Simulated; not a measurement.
# The substitutional impurity Cd_Si in Si3N4 (P6_3/m) at charge −2

How does the lattice of Si3N4 (P6_3/m) respond to Cd_Si at charge −2, and which states lie at the filling edge? The model is a cell of 126 host atoms with 1 Si taken out and 1 Cd put in.

Calculated with an electronic-structure code; plane-wave PAW DFT, PBEsol; relaxation and single points of a defect supercell at fixed charge in a uniform background.

## Step 1: The structure

The cell holds 126 atoms: 53 Si, 72 N and 1 Cd. Cell: a = 13.206 Å, b = 13.206 Å, c = 8.731 Å, α = 90.0°, β = 90.0°, γ = 120.0°. It derives from Si3N4 (space group P6_3/m). Nearest the centre at fractional (0.353, 0.473, 0.583): Cd44 at 0.00 Å, N62 at 1.73 Å, N113 at 1.74 Å, N71 at 1.74 Å, N67 at 1.74 Å, Si86 at 2.91 Å, Si2 at 2.91 Å, Si56 at 3.00 Å. The cell carries charge −2.

The host's dielectric constants go in as inputs: (4.29, 4.29, 4.37) for the electrons alone, (8.29, 8.29, 8.25) with the ions, from a response run on this crystal (DFPT, PBEsol) at that run's own cell.

The cell's shortest repeat is 8.7 Å.

## Step 2: Geometry, PBEsol

Each atom starts 0.05 Å or so off its site in a random direction: a symmetric start keeps its symmetry, and would miss off-centre moves and Jahn–Teller distortions. Forces are taken at one point at (¼, ¼, ¼). The cell holds 2 electrons more than the neutral one, with a uniform background that keeps it neutral on the whole.

File qm2.relax/input.yaml:

```yaml
crystal:
  lattice:
    - [11.43668588, 6.60297367, 0.0]
    - [-11.43668588, 6.60297367, 0.0]
    - [0.0, 0.0, 2.91025578]
  atoms:
    - { symbol: Si, position: [0.01950046, 0.80655545, 0.75] }
    - { symbol: Si, position: [0.3528338, 0.47322211, 0.75] }
    - { symbol: Si, position: [0.68616713, 0.13988878, 0.75] }
    - { symbol: Si, position: [0.21294502, 0.01950046, 0.25] }
    - { symbol: Si, position: [0.54627835, 0.68616713, 0.25] }
    - { symbol: Si, position: [0.87961168, 0.3528338, 0.25] }
    - { symbol: Si, position: [0.13988878, 0.45372165, 0.25] }
    - { symbol: Si, position: [0.47322211, 0.12038832, 0.25] }
    - { symbol: Si, position: [0.80655545, 0.78705498, 0.25] }
    - { symbol: Si, position: [0.19344455, 0.21294502, 0.75] }
    - { symbol: Si, position: [0.52677789, 0.87961168, 0.75] }
    - { symbol: Si, position: [0.86011122, 0.54627835, 0.75] }
    - { symbol: Si, position: [0.12038832, 0.6471662, 0.75] }
    - { symbol: Si, position: [0.45372165, 0.31383287, 0.75] }
    - { symbol: Si, position: [0.78705498, 0.98049954, 0.75] }
    - { symbol: Si, position: [0.31383287, 0.86011122, 0.25] }
    - { symbol: Si, position: [0.6471662, 0.52677789, 0.25] }
    - { symbol: Si, position: [0.98049954, 0.19344455, 0.25] }
    - { symbol: "N", position: [0.0, 0.66666667, 0.75] }
    - { symbol: "N", position: [0.33333333, 0.33333333, 0.75] }
    - { symbol: "N", position: [0.66666667, 0.0, 0.75] }
    - { symbol: "N", position: [0.0, 0.33333333, 0.25] }
    - { symbol: "N", position: [0.33333333, 0.0, 0.25] }
    - { symbol: "N", position: [0.66666667, 0.66666667, 0.25] }
    - { symbol: "N", position: [0.21345843, 0.45653274, 0.75] }
    - { symbol: "N", position: [0.54679176, 0.12319941, 0.75] }
    - { symbol: "N", position: [0.8801251, 0.78986608, 0.75] }
    - { symbol: "N", position: [0.09025902, 0.8801251, 0.25] }
    - { symbol: "N", position: [0.42359235, 0.54679176, 0.25] }
    - { symbol: "N", position: [0.75692569, 0.21345843, 0.25] }
    - { symbol: "N", position: [0.12319941, 0.57640765, 0.25] }
    - { symbol: "N", position: [0.45653274, 0.24307431, 0.25] }
    - { symbol: "N", position: [0.78986608, 0.90974098, 0.25] }
    - { symbol: "N", position: [0.21013392, 0.09025902, 0.75] }
    - { symbol: "N", position: [0.54346726, 0.75692569, 0.75] }
    - { symbol: "N", position: [0.87680059, 0.42359235, 0.75] }
    - { symbol: "N", position: [0.1198749, 0.21013392, 0.25] }
    - { symbol: "N", position: [0.45320824, 0.87680059, 0.25] }
    - { symbol: "N", position: [0.78654157, 0.54346726, 0.25] }
    - { symbol: "N", position: [0.24307431, 0.78654157, 0.75] }
    - { symbol: "N", position: [0.57640765, 0.45320824, 0.75] }
    - { symbol: "N", position: [0.90974098, 0.1198749, 0.75] }
  supercell: [1, 1, 3]
  defects: [{ substitution: { at: 43, symbol: Cd } }]
total_charge: -2
basis:
  ecutwfc: 420
  xc_grid: 2
hamiltonian:
  xc: pbesol
  pseudopotentials: { kind: paw, paw: { folder: soft_1 }, xc_functional: pbe }
kpoints:
  mp_grid: { grid: [1, 1, 1], shift: [0.25, 0.25, 0.25] }
scf:
  occupations: { method: fixed }
  max_iter: 80
output:
  forces: true
  charged_corrections: { epsilon: [4.29, 4.29, 4.37], static_epsilon: [8.29, 8.29, 8.25] }
relax:
  f_tol: 0.02
  max_steps: 80
  random_displacement: { amplitude: 0.05, seed: 8740 }
checkpoint:
  write: "../qm2.relax.run"
  compress: false
  write_wavefunctions: true
  write_every: 100000
```

On the command line:

```console
dft run input.yaml --threads 8 --pin off --max-ram 15073MiB --backend cpu --events-out ev --progress --plain --runs-dir out
```

Numbers of over 12 decimals in the logs are rounded to 6 here.

Output:

```text
[... repeated set-up lines and file paths are left out, and long positions are rounded to six places ...]
Engine: dft, aarch64-unknown-linux-gnu
Pseudopotentials: kind: paw
Pseudopotential: Si, paw, valence charge 4, recommended cutoff 420 eV (normal), soft_1/Si.paw
Pseudopotential: N, paw, valence charge 5, recommended cutoff 420 eV (normal), soft_1/N.paw
Pseudopotential: Cd, paw, valence charge 20, recommended cutoff 420 eV (normal), soft_1/Cd.paw
Functional definition: PBEsol
  exchange = pbesol_x
  correlation = pbesol_c
Crystal: 126 atoms, lattice volume = 1318.628 Å³
Basis set: ecut = 420 eV, 25805 PW (Γ), exchange–correlation on 180×180×120 points (8 copies of the dense FFT grid, shifted against one another)
Bands: 423, of which v1, the nominal top of the filled ones, is band 297 counted from 1 (296 counted from 0)
Symmetry: 1 space group operations
k-points: 1
Non-local potential: Si, projectors of the file, l = 0: 2, l = 1: 2, l = 2: 1
Non-local potential: N, projectors of the file, l = 0: 2, l = 1: 2, l = 2: 1
Non-local potential: Cd, projectors of the file, l = 0: 3, l = 1: 2, l = 2: 2, l = 3: 1
PAW form: soft (Blöchl's): semilocal exchange-correlation on the pseudo side does not see the compensation charge
PAW frozen core: Si, regenerated for the run's functional, and the local potential with it (the file was generated under x = pbe(κ = 0.804, μ = 0.219515), c = pbe(β = 0.066725))
PAW frozen core: N, regenerated for the run's functional, and the local potential with it (the file was generated under x = pbe(κ = 0.804, μ = 0.219515), c = pbe(β = 0.066725))
PAW frozen core: Cd, regenerated for the run's functional, and the local potential with it (the file was generated under x = pbe(κ = 0.804, μ = 0.219515), c = pbe(β = 0.066725))
PAW one-centre angular grid: Si, 110 points (default); XC on 64 Gauss nodes
PAW one-centre angular grid: N, 110 points (default); XC on 64 Gauss nodes
PAW one-centre angular grid: Cd, 590 points (default); XC on 64 Gauss nodes
Initial density: superposition of atomic densities (chi_scale 0.1, normalization cell, long waves kept (reshape's long-wave potential 0.53 eV rms))
Initial wavefunctions: pseudopotential atomic-orbital guess
Functional: x = pbesol(κ = 0.804, μ = 0.123457), c = pbesol(β = 0.046)
SCF iter   1: F=—  HF=-68587.714941 eV  |F-HF|=—  |Δ(HF+E_count)|=         —  Δρ=1.46e-1  dr2=3.17e2  ethr=3.10e-3  ⟨swp⟩=7.0  Hψ=1669  notcnv=0  defer=120
preconditioner: auto → Resta (q_TF=auto, 2.389 Å⁻¹)  ε∞=3.6  [insulator: Δε(μ)=5.738 eV  Ē_g=15.426 eV  n_scr=294 (ndim 8)  ℏωp=24.8 eV  f_vac=0.011  ε∞_Penn≈3.6]
SCF iter   2: F=—  HF=-68493.429986 eV  |F-HF|=—  |Δ(HF+E_count)|=    9.43e1  Δρ=4.86e-2  dr2=2.05e1  ethr=3.10e-3  ⟨swp⟩=4.0  Hψ=967  notcnv=0  defer=121
SCF iter   3: F=—  HF=-68489.317647 eV  |F-HF|=—  |Δ(HF+E_count)|=    4.11e0  Δρ=2.35e-2  dr2=4.46e0  ethr=3.10e-3  ⟨swp⟩=2.0  Hψ=436  notcnv=0  defer=123
SCF iter   4: F=—  HF=-68488.599818 eV  |F-HF|=—  |Δ(HF+E_count)|=   7.18e-1  Δρ=4.00e-3  dr2=2.53e-1  ethr=7.51e-4  ⟨swp⟩=4.0  Hψ=733  notcnv=0  defer=124
SCF iter   5: F=—  HF=-68488.581294 eV  |F-HF|=—  |Δ(HF+E_count)|=   1.85e-2  Δρ=1.69e-3  dr2=4.55e-2  ethr=4.25e-5  ⟨swp⟩=2.0  Hψ=657  notcnv=0  defer=124
SCF iter   6: F=—  HF=-68488.593305 eV  |F-HF|=—  |Δ(HF+E_count)|=   1.20e-2  Δρ=5.82e-4  dr2=6.62e-3  ethr=7.66e-6  ⟨swp⟩=2.0  Hψ=600  notcnv=0  defer=124
SCF iter   7: F=—  HF=-68488.597645 eV  |F-HF|=—  |Δ(HF+E_count)|=   4.34e-3  Δρ=3.18e-4  dr2=1.66e-3  ethr=1.11e-6  ⟨swp⟩=2.0  Hψ=600  notcnv=0  defer=124
SCF iter   8: F=—  HF=-68488.598303 eV  |F-HF|=—  |Δ(HF+E_count)|=   6.58e-4  Δρ=7.13e-5  dr2=1.07e-4  ethr=2.80e-7  ⟨swp⟩=2.0  Hψ=599  notcnv=0  defer=124
SCF iter   9: F=—  HF=-68488.598544 eV  |F-HF|=—  |Δ(HF+E_count)|=   2.40e-4  Δρ=3.41e-5  dr2=1.65e-5  ethr=1.80e-8  ⟨swp⟩=3.0  Hψ=596  notcnv=0  defer=124
SCF iter  10: F=-68488.598549 eV  HF=-68488.598550 eV  |F-HF|=4.55e-7  |Δ(HF+E_count)|=   5.97e-6  Δρ=1.39e-5  dr2=2.75e-6  ethr=1.68e-9  ⟨swp⟩=5.0  Hψ=1245  notcnv=0
SCF 1 converged in 10 iterations: F = -68488.598549 eV  dr2 = 2.75e-6
  greatest PAW one-centre occupation: 1.000 electrons in one spin orbital (limit 2), on the Cd atom at site 43 (counted from 0), in its partial waves of l = 0
relax step   1: F+E_penalty+E_count = -68488.59854905 eV  Δ(F+E_penalty+E_count) = +0.000e0 eV  max|allowed force component| = 1.307e1 eV/Å  Δτ_max = 0.0000 Å  (10 SCF iters, dr2 threshold 1.00e-5 eV, accepted)
[... the SCF cycles and remarks between the steps are left out from here to the last step ...]
relax step   2: F+E_penalty+E_count = -68498.10192534 eV  Δ(F+E_penalty+E_count) = -9.503e0 eV  max|allowed force component| = 4.884e0 eV/Å  Δτ_max = 0.1972 Å  (6 SCF iters, dr2 threshold 1.00e-4 eV, accepted)
relax step   3: F+E_penalty+E_count = -68501.49161175 eV  Δ(F+E_penalty+E_count) = -3.390e0 eV  max|allowed force component| = 8.111e-1 eV/Å  Δτ_max = 0.1273 Å  (6 SCF iters, dr2 threshold 1.00e-4 eV, accepted)
relax step   4: F+E_penalty+E_count = -68501.63872152 eV  Δ(F+E_penalty+E_count) = -1.471e-1 eV  max|allowed force component| = 6.758e-1 eV/Å  Δτ_max = 0.1377 Å  (6 SCF iters, dr2 threshold 4.11e-5 eV, accepted)
relax step   5: F+E_penalty+E_count = -68501.71122087 eV  Δ(F+E_penalty+E_count) = -7.250e-2 eV  max|allowed force component| = 1.951e-1 eV/Å  Δτ_max = 0.1057 Å  (5 SCF iters, dr2 threshold 2.85e-5 eV, accepted)
relax step   6: F+E_penalty+E_count = -68501.71706478 eV  Δ(F+E_penalty+E_count) = -5.844e-3 eV  max|allowed force component| = 1.348e-1 eV/Å  Δτ_max = 0.0446 Å  (6 SCF iters, dr2 threshold 3.17e-6 eV, accepted)
relax step   7: F+E_penalty+E_count = -68501.69793735 eV  Δ(F+E_penalty+E_count) = +1.913e-2 eV  max|allowed force component| = 2.442e-1 eV/Å  Δτ_max = 0.0460 Å  (6 SCF iters, dr2 threshold 1.51e-6 eV, rejected (line search))
SCF iter   1: F=—  HF=-68501.729427 eV  |F-HF|=—  |Δ(HF+E_count)|=         —  Δρ=1.33e-3  dr2=2.50e-2  ethr=4.39e-5  ⟨swp⟩=5.0  Hψ=808  notcnv=0  defer=124
SCF iter   2: F=—  HF=-68501.722664 eV  |F-HF|=—  |Δ(HF+E_count)|=   6.76e-3  Δρ=6.56e-4  dr2=5.69e-3  ethr=4.21e-6  ⟨swp⟩=2.0  Hψ=602  notcnv=0  defer=124
SCF iter   3: F=—  HF=-68501.720930 eV  |F-HF|=—  |Δ(HF+E_count)|=   1.73e-3  Δρ=1.73e-4  dr2=3.05e-4  ethr=9.59e-7  ⟨swp⟩=2.0  Hψ=527  notcnv=0  defer=124
SCF iter   4: F=—  HF=-68501.720835 eV  |F-HF|=—  |Δ(HF+E_count)|=   9.44e-5  Δρ=5.09e-5  dr2=3.41e-5  ethr=5.14e-8  ⟨swp⟩=2.0  Hψ=570  notcnv=0  defer=122
SCF iter   5: F=—  HF=-68501.720152 eV  |F-HF|=—  |Δ(HF+E_count)|=   6.84e-4  Δρ=1.34e-5  dr2=2.99e-6  ethr=5.75e-9  ⟨swp⟩=2.0  Hψ=527  notcnv=0  defer=121
SCF iter   6: F=—  HF=-68501.720152 eV  |F-HF|=—  |Δ(HF+E_count)|=   3.94e-7  Δρ=5.86e-6  dr2=4.82e-7  ethr=5.04e-10  ⟨swp⟩=2.0  Hψ=574  notcnv=0  defer=121
SCF iter   7: F=-68501.720152 eV  HF=-68501.720152 eV  |F-HF|=3.53e-8  |Δ(HF+E_count)|=   7.83e-8  Δρ=1.85e-6  dr2=5.71e-8  ethr=1.68e-11  ⟨swp⟩=5.0  Hψ=1315  notcnv=0
SCF 8 converged in 7 iterations: F = -68501.720152 eV  dr2 = 5.71e-8
relax step   8: F+E_penalty+E_count = -68501.72015237 eV  Δ(F+E_penalty+E_count) = -3.088e-3 eV  max|allowed force component| = 8.467e-3 eV/Å  Δτ_max = 0.0155 Å  (7 SCF iters, accepted)
NSCF: frozen V_eff on 1 k-points
the band table was solved once a step of the walk had ended and its energy, with any forces and stress, was formed, with the checks that follow a solve (2232 applications of the Hamiltonian). They found nothing against the state; [...]
SCF converged after 7 iterations
Free energy (F): -68501.720152 eV
Harris-Foulkes:  -68501.720152 eV  (|F-HF|=3.53e-8)
Internal energy: -68501.720152 eV  (E = F + TS)
E sigma→0 (E₀):  -68501.720152 eV
Fermi energy:    8.537544 eV
--- Per-component energies (eV) ---
  E_band       = 97.288908
  E_kinetic    = 12405.163956
  E_local      = -23036.731565  (includes V_loc(G=0)·N_el)
  E_nonlocal   = 3786.922007
  E_hartree    = 8706.641550
  E_xc         = -7501.549288
  E_vxc        = -8315.584206  (∫ρ·V_xc dr)
  E_paw        = -39330.900905  (= ΣΔE_a)
  E_vpaw       = -2155.831044  (= ΣTr[D̂ρ^β])
  E_aug_tail   = 0.065297  (compensation charges beyond the density's cutoff)
  E_ewald      = -23535.368997
  E_core_change = 4.037793  (= ΣΔE_core)
  E_smearing   = -0.000000  (= −TS)
  E_closure    = -0.000000  (closes the sum)
  E_deformation_potential = -32.785343  (in the stress; not in F)
  Σ components = -68501.720152   (vs F -68501.720152, Δ=0.00e0)
--- Forces (eV/Å), atoms counted from 1 ---
  atom   1  Si    -0.00005387    -0.00024359     0.00212749
  atom   2  Si    -0.00478800     0.00147863    -0.00378559
  [... 41 atoms left out ...]
  atom  44  Cd     0.00404179    -0.00491815     0.00250406
  [... 2 atoms left out ...]
  atom  47  Si     0.00245745     0.00584464     0.00031977
  [... 4 atoms left out ...]
  atom  52  Si     0.00296529     0.00234706     0.00106140
  [... 3 atoms left out ...]
  atom  56  Si     0.00549093     0.00189718     0.00003829
  [... 5 atoms left out ...]
  atom  62  N     -0.00846572    -0.00005239    -0.00091690
  [... 4 atoms left out ...]
  atom  67  N      0.00208120     0.00056252     0.00137537
  [... 3 atoms left out ...]
  atom  71  N      0.00255510    -0.00554615     0.00050587
  [... 14 atoms left out ...]
  atom  86  Si    -0.00385876     0.00196745     0.00045156
  [... 26 atoms left out ...]
  atom 113  N      0.00352011    -0.00540425    -0.00045610
  [... 13 atoms left out ...]
  max |Σ_I F_I| component: 1.03e-4 eV/Å
--- Charged-cell corrections in eV (Makov–Payne, q = -2.000 e, ε = [8.290, 8.290, 8.250]) ---
  F (periodic)     = -68501.720152  (uncorrected; the corrections below are reported, never added to it)
  E_corr1          = +0.873158  (monopole, q²α_M/2ε̄L, of the cell on which ε is isotropic)
  F Makov-Payne    = -68500.846994  (F + E_corr1; no measured alignment; for a localised charge, not one spread in a band: unchecked)
  no potential alignment in this run, which stands beside a crystal: run the host's input off dft write-host-input, and read the two finished runs by dft place-levels (neither reads a slab, a wire or a sheet, whose cell leaves a vacuum)
--- Band table (eV) ---
  k-point 0: bands = ["-91.4564", "-52.6251", "-52.5897", "-52.5381", [... 415 left out ...] "17.2912", "17.3177", "17.3506", "17.3629"]
--- Relaxed structure (8 steps of the walk, 7 accepted, 0 SCFs on fresh bases) ---
  F+E_penalty+E_count = -68501.72015237 eV   max|allowed force component| = 8.467e-3 eV/Å
  atoms:
    - { symbol: Si, position: [0.019570, 0.805607, 0.248260] }
    - { symbol: Si, position: [0.353813, 0.476478, 0.248782] }
    [... 41 atoms left out ...]
    - { symbol: Cd, position: [0.358983, 0.475535, 0.583234] }
    [... 2 atoms left out ...]
    - { symbol: Si, position: [0.553225, 0.691594, 0.411534] }
    [... 4 atoms left out ...]
    - { symbol: Si, position: [0.190121, 0.204357, 0.583264] }
    [... 3 atoms left out ...]
    - { symbol: Si, position: [0.455216, 0.309164, 0.583272] }
    [... 5 atoms left out ...]
    - { symbol: N, position: [0.328780, 0.305160, 0.583300] }
    [... 4 atoms left out ...]
    - { symbol: N, position: [0.191328, 0.450572, 0.583230] }
    [... 3 atoms left out ...]
    - { symbol: N, position: [0.442315, 0.558663, 0.385531] }
    [... 14 atoms left out ...]
    - { symbol: Si, position: [0.353810, 0.476476, 0.917733] }
    [... 26 atoms left out ...]
    - { symbol: N, position: [0.442289, 0.558662, 0.780961] }
    [... 13 atoms left out ...]
```

Wall time 2.4 min (8 threads of Arm Neoverse V1, shared host); peak memory 3.3 GiB; 18 min of CPU time.

The steps of the relaxation:

| step | energy less that of the first step (eV) | largest force component (eV/Å) |
| --- | --- | --- |
| 1 | 0.0000 | 13.0706 |
| 2 | -9.5034 | 4.8836 |
| 3 | -12.8931 | 0.8111 |
| 4 | -13.0402 | 0.6758 |
| 5 | -13.1127 | 0.1951 |
| 6 | -13.1185 | 0.1348 |
| 7 | -13.0994 | 0.2442 |
| 8 | -13.1216 | 0.0085 |

Relaxation step 7 was tried and not accepted.

The atoms that moved most (Å, from the sites as typed, ahead of the random displacement, the mean shift of all atoms taken out):

| atom | dx | dy | dz | length |
| --- | --- | --- | --- | --- |
| N71 | 0.075 | 0.201 | -0.271 | 0.346 |
| N113 | 0.075 | 0.201 | 0.271 | 0.345 |
| N62 | 0.267 | -0.217 | 0.000 | 0.344 |
| N67 | -0.188 | -0.186 | 0.000 | 0.265 |
| N76 | 0.012 | -0.194 | 0.000 | 0.194 |
| N35 | 0.012 | 0.145 | -0.032 | 0.149 |
| N119 | 0.012 | 0.145 | 0.032 | 0.149 |
| N116 | 0.079 | 0.052 | 0.027 | 0.099 |

The largest force component ends at 0.0085 eV/Å, within the tolerance of 0.02 eV/Å. The energy fell by 13.12 eV, counted from the randomly displaced start.

Neighbours of Cd44 at the end:

| atom | distance (Å) |
| --- | --- |
| N71 | 2.046 |
| N113 | 2.046 |
| N67 | 2.069 |
| N62 | 2.079 |
| Si2 | 2.921 |
| Si86 | 2.921 |
| Si56 | 3.039 |
| N83 | 3.044 |

(Continued in part 2 of 2.)

[Logs are printed without paths, hosts, clocks, repeated set-up lines and the standing remarks that a program may print on its own settings, such as how far it seeks lower states.]

[Hosts, paths, dates, database ids (printed as entryN), source tags and the programs' standing remarks are cut or masked in the printed files.]

[A defect's name tells the site on which it was built; relaxed atoms can leave that site.]

[For some hosts the program warned that the k-mesh of the response run may be too coarse for force constants and the static dielectric constant; such warnings are not shown here.]
